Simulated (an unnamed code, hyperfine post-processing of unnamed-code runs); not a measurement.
# A contact shift by hand: 1H in MnHO2

A spin-polarised calculation (DFT, PBEsol+U, plane-wave PAW, default files (PAW set soft_2), collinear spin, scalar-relativistic; the unnamed code) with all Mn moments parallel (S = 2 each) puts a spin density ρ↑ − ρ↓ of 0.03954 e/Å³, counted along the moments, at one H nucleus (3 Mn through links of 121° (3)). Take g = 2, spin-only moments and Θ = 0 K (a pure Curie law); γ/2π of 1H is 42.5775 MHz/T.

**Task.** Find the contact field, the hyperfine constant and the contact shift at 320 K and 290 K, supposing that the crystal is a paramagnet with these local moments at both.

1. A spin density ρ_s carries a moment density μB ρ_s, and the contact field is B_c = (2μ₀/3) μB ρ_s. For 1 e/Å³ that is 7.769 T, so B_c = 0.3072 T.

2. With H = A S·I summed over the ions, A = γB_c/(2πS) = 42.5775 × 0.3072 / 2 = 6.54 MHz.

3. In a field B0 the paramagnet reaches only a fraction of saturation, M/M_sat = g μB (S + 1) B0 / [3 k_B (T − Θ)]. At 320 K this is 4.1982e-03 per tesla, or 0.987 % at 2.35 T.

4. The shift is that fraction of B_c over B0, so B0 drops out: δ = 0.3072 × 4.1982e-03 × 10⁶ = 1290 ppm at 320 K.

5. At 290 K it scales by (320 − Θ)/(290 − Θ) = 1.103, to 1420 ppm.

6. The sign says that the spin at the nucleus is parallel to the Mn moments, as where half-filled orbitals delocalise onto the site. Over this level and the 1 other of the session's ladder with the same moment and an open gap (any hybrids aside), the field runs from 0.307 to 0.343 T. Spin flips in this cell gave a rough Θ of -158 K, not relied on, which would scale the first shift by 0.67. Orbital and pseudocontact parts are not included.

The run (unnamed code, SCF and fields at the nuclei, PBEsol+U, spin-polarised, MnHO2, 8 atoms, k-mesh 4×8×5, cutoff 420 eV) took 12 s on 4 threads of AMD EPYC 9R14 (Zen 4), shared host.

[Hosts, paths, dates, database ids (printed as entryN), source tags and the programs' standing remarks are cut or masked in the printed files.]
